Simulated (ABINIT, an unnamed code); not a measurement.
# KF (Pm-3m): G0W0 with ABINIT, start to end, part 3 of 3

Aim: the G0W0 gap of KF (Pm-3m) on LDA, step by step.

ABINIT 10.8.3.22 (patched build); LDA and many-body steps on it, plane waves. Known limits of the many-body steps: not at the basis limit; coarse k mesh.

So far. Step 4 (Empty states on the mesh, 4×4×4 mesh, 94 bands): On this mesh the gap is 5.937 eV. Step 5 (Screening, 4×4×4 mesh, 86 bands, screening to 176.9 eV): Local fields lower ε∞ by 9 %. On a Γ-centred mesh this coarse the value itself is usually too large, while a short band sum pulls it down.

## (6) Self-energy, 4×4×4 mesh, 86 bands, screening to 176.9 eV

The self-energy is evaluated for the states that the input lists, and the levels follow from it, in one-shot runs by the linearised quasiparticle equation.

This step: G0W0 on LDA, plane waves, norm-conserving pseudopotentials.

run.abi

```
acell 3*1.0 Angstrom
rprim 
  3.258955000000 0.000000000000 0.000000000000
  0.000000000000 3.258955000000 0.000000000000
  0.000000000000 0.000000000000 3.258955000000
ntypat 2
znucl 19 9
natom 2
typat 1 2
xred 
  0.000000000000 0.000000000000 0.000000000000
  0.500000000000 0.500000000000 0.500000000000
pp_dirpath "pseudos"
pseudos "K.upf, F.upf"
ecut 36
ngkpt 4 4 4
nshiftk 1
shiftk 0 0 0
kptopt 1
chksymbreak 0
istwfk *1
occopt 1
irdwfk 1
optdriver 4
nband 86
gwcalctyp 0
ecutsigx 36
symsigma 1
nkptgw 2
kptgw 
  0.5000000000 0.5000000000 0.0000000000
  0.0000000000 0.0000000000 0.0000000000
bdgw 
  6 10
  6 11
ecuteps 6.5
irdscr 1
ppmodel 1
indata_prefix "in"
outdata_prefix "out"
tmpdata_prefix "tmp"
```

Started as:

```console
$ abinit run.abi > log
```

Numbers of over 12 decimals in the logs are rounded to 6 here.

Log:

```text
.Version 10.8.3.22 of ABINIT. v10.8.2 released Aug 2026.

 Symmetries : space group Pm -3 m (#221); Bravais cP (primitive cubic)
[... echo of the input left out ...]
== DATASET  1 ==================================================================
-   mpi_nproc: 1, omp_nthreads: -1 (-1 if OMP is not activated)

--- !DatasetInfo
iteration_state: {dtset: 1, }
dimensions: {natom: 2, nkpt: 10, mband: 86, nsppol: 1, nspinor: 1, nspden: 1, mpw: 2469, }
cutoff_energies: {ecut:  36.0, pawecutdg:  -1.0, }
electrons: {nelect:   1.60000000E+01, charge:   0.00000000E+00, occopt:   1.00000000E+00, tsmear:   1.00000000E-02, }

 SIGMA: Calculation of the GW corrections

 Based on a program developped by R.W. Godby, V. Olevano, G. Onida, and L. Reining.
 Incorporated in ABINIT by V. Olevano, G.-M. Rignanese, and M. Torrent.
.Using double precision arithmetic ; gwpc =  8

[... cell and pseudopotentials left out ...]
--------------------------------------------------------------------------------

 ==== K-mesh for the wavefunctions ====
 Number of points in the irreducible wedge :    10
[... list of points left out ...]
 Together with 48 symmetry operations and time-reversal symmetry
 yields    64 points in the full Brillouin Zone.

 ==== Q-mesh for screening function ====
 Number of points in the irreducible wedge :    10
[... list of points left out ...]
 Together with 48 symmetry operations and time-reversal symmetry
 yields    64 points in the full Brillouin Zone.

 vcoul_init : cutoff-mode = AUXILIARY_FUNCTION
 q-points for optical limit:   1
     1)      0.000010    0.000020    0.000030
 setmesh: FFT mesh size selected  =    36x   36x   36
          total number of points  =        46656

 Number of electrons calculated from density =   16.0000; Expected =   16.0000
 average of density, n =  0.068500
 r_s =    1.5161
 omega_plasma =   25.2464 [eV]

 === KS Band Gaps ===
  >>>> For spin  1
   Minimum direct gap =   5.9874 [eV], located at k-point      :   0.0000  0.0000  0.0000
   Fundamental gap    =   5.9367 [eV], Top of valence bands at :   0.5000  0.5000  0.0000
                                       Bottom of conduction at :   0.0000  0.0000  0.0000
 SIGMA fundamental parameters:
 PLASMON POLE MODEL  1
 number of plane-waves for SigmaX                 2469
 number of plane-waves for SigmaC and W            179
 number of plane-waves for wavefunctions          2469
 number of bands                                    86
 number of independent spin polarizations            1
 number of spinorial components                      1
 number of k-points in IBZ                          10
 number of q-points in IBZ                          10
 number of symmetry operations                      48
 number of k-points in BZ                           64
 number of q-points in BZ                           64
 number of frequencies for dSigma/dE                 9
 frequency step for dSigma/dE [eV]                0.25
 number of omega for Sigma on real axis              0
 max omega for Sigma on real axis  [eV]           0.00
 zcut for avoiding poles [eV]                     0.10

 EPSILON^-1 parameters (SCR file):
 dimension of the eps^-1 matrix on file            179
 dimension of the eps^-1 matrix used               179
 number of plane-waves for wavefunctions          2469
 number of bands                                    86
 number of q-points in IBZ                          10
 number of frequencies                               2
 number of real frequencies                          1
 number of imag frequencies                          1

 matrix elements of self-energy operator (all in [eV])

 Perturbative Calculation

--- !SelfEnergy_ee
iteration_state: {dtset: 1, }
kpoint     : [   0.500,    0.500,    0.000, ]
spin       : 1
KS_gap     :    8.292
QP_gap     :   12.892
Delta_QP_KS:    4.600
data: !SigmaeeData |
     Band     E0 <VxcDFT>   SigX SigC(E0)      Z dSigC/dE  Sig(E)    E-E0       E
        6   0.146 -20.671 -28.402   4.830   0.805  -0.243 -23.005  -2.334  -2.189
        7   0.146 -20.671 -28.402   4.830   0.805  -0.243 -23.005  -2.334  -2.189
        8   0.768 -21.873 -29.688   5.074   0.801  -0.248 -24.070  -2.197  -1.429
        9   9.060 -11.169  -5.336  -3.120   0.885  -0.130  -8.767   2.403  11.463
       10   9.526 -10.662  -4.631  -3.298   0.885  -0.130  -8.243   2.419  11.946

--- !SelfEnergy_ee
iteration_state: {dtset: 1, }
kpoint     : [   0.000,    0.000,    0.000, ]
spin       : 1
KS_gap     :    5.987
QP_gap     :    9.947
Delta_QP_KS:    3.959
data: !SigmaeeData |
     Band     E0 <VxcDFT>   SigX SigC(E0)      Z dSigC/dE  Sig(E)    E-E0       E
        6   0.717 -21.747 -29.513   5.009   0.802  -0.247 -23.959  -2.212  -1.494
        7   0.717 -21.747 -29.513   5.009   0.802  -0.247 -23.959  -2.212  -1.494
        8   0.717 -21.747 -29.513   5.009   0.802  -0.247 -23.959  -2.212  -1.494
        9   6.705 -10.046  -4.987  -3.087   0.886  -0.129  -8.298   1.748   8.452
       10   8.882 -10.760  -4.750  -3.183   0.887  -0.128  -8.253   2.506  11.389
       11   8.882 -10.760  -4.750  -3.183   0.887  -0.128  -8.253   2.506  11.389

== END DATASET(S) ==============================================================
================================================================================

 -outvars: echo values of variables after computation  --------
           etotal      0.0000000000E+00
            nband          86
             nkpt          10
          spgroup         221
 [... the other variables as echoed above ...]

 Calculation completed.
```

Numbers from this step:

```
G0W0 gap on the points computed              : 9.881 eV
starting gap on the mesh                     : 5.937 eV
k of the valence top                         : 0.5, 0.5, 0
k of the conduction bottom                   : 0, 0, 0
Z at the valence top                         : 0.801
Z at the conduction bottom                   : 0.886
least direct G0W0 gap on the computed points : 9.946 eV
```

The gap on the mesh goes from 5.94 eV to 9.88 eV, a correction of +3.94 eV.

Limits: finite bands, cutoff and mesh; coarse k mesh. v1 is the top filled band, c1 the lowest empty one. Levels before and after the correction, in eV, zero at the valence-band top of each column:

|  | conduction bottom | valence top |
| --- | --- | --- |
| Kohn-Sham | 5.94 | 0.00 |
| G0W0 | 9.88 | 0.00 |

|  | level | energy (eV) |
| --- | --- | --- |
| Kohn-Sham | (0.5 0.5 0) v3-v2 | -0.622 |
| Kohn-Sham | (0.5 0.5 0) v1 | 0.000 |
| Kohn-Sham | (0.5 0.5 0) c1 | 8.292 |
| Kohn-Sham | (0.5 0.5 0) c2 | 8.758 |
| Kohn-Sham | Γ v3-v1 | -0.051 |
| Kohn-Sham | Γ c1 | 5.937 |
| Kohn-Sham | Γ c2-c3 | 8.114 |
| G0W0 | (0.5 0.5 0) v3-v2 | -0.760 |
| G0W0 | (0.5 0.5 0) v1 | 0.000 |
| G0W0 | (0.5 0.5 0) c1 | 12.892 |
| G0W0 | (0.5 0.5 0) c2 | 13.375 |
| G0W0 | Γ v3-v1 | -0.065 |
| G0W0 | Γ c1 | 9.881 |
| G0W0 | Γ c2-c3 | 12.818 |

## (8) Results

```yaml
lda_gap: 5.94 eV, indirect
g0w0_gap_on_the_mesh: 9.88 eV
gw_settings: 4×4×4 mesh, 86 bands, screening to 176.9 eV, Godby-Needs plasmon pole
known_limits: not at the basis limit; coarse k mesh
```

In words: G0W0 moves the gap on the mesh from 5.94 eV to 9.88 eV (+3.94 eV), with Z of 0.80 and 0.89 at the edges. Local fields lower the RPA ε∞ on this mesh from 2.32 to 2.10; a Γ-centred mesh this coarse tends to raise both, most where the direct gap is narrow, while a short band sum lowers them. Only 2 of the mesh's irreducible points were corrected, so a valley elsewhere could overtake. Bands and cutoff are finite, so the gap is not at the basis limit. The miss can reach some tenths of an eV and take either sign; the mesh is an error of its own. In the G0W0 run levels were corrected at 2 k points alone, so a gap called «on the mesh» is the least over those, and an edge elsewhere would be missed. The 4×4×4 mesh is coarse for this cell, which bears on the long-range parts of exchange and screening.

[Paths, hosts, dates, memory and timing lines, banners, echoed tables and standing remarks are left out of the program output.]

[Logs are printed without paths, hosts, clocks, repeated set-up lines and the standing remarks that a program may print on its own settings, such as how far it seeks lower states.]

[Runs of the session that timed out or met a known fault of the program may be left out.]

[Hosts, paths, dates, database ids (printed as entryN), source tags and the programs' standing remarks are cut or masked in the printed files.]

[G0W0 gaps are taken among the corrected bands and points alone; a level outside them can change the order at an edge.]

[Where the unnamed code stands beside ABINIT at settings called matched, ABINIT's density can come from a denser mesh and the files from another edition; pairs whose starting gaps differed by over 0.03 eV were left out, so agreement reads better than it is.]
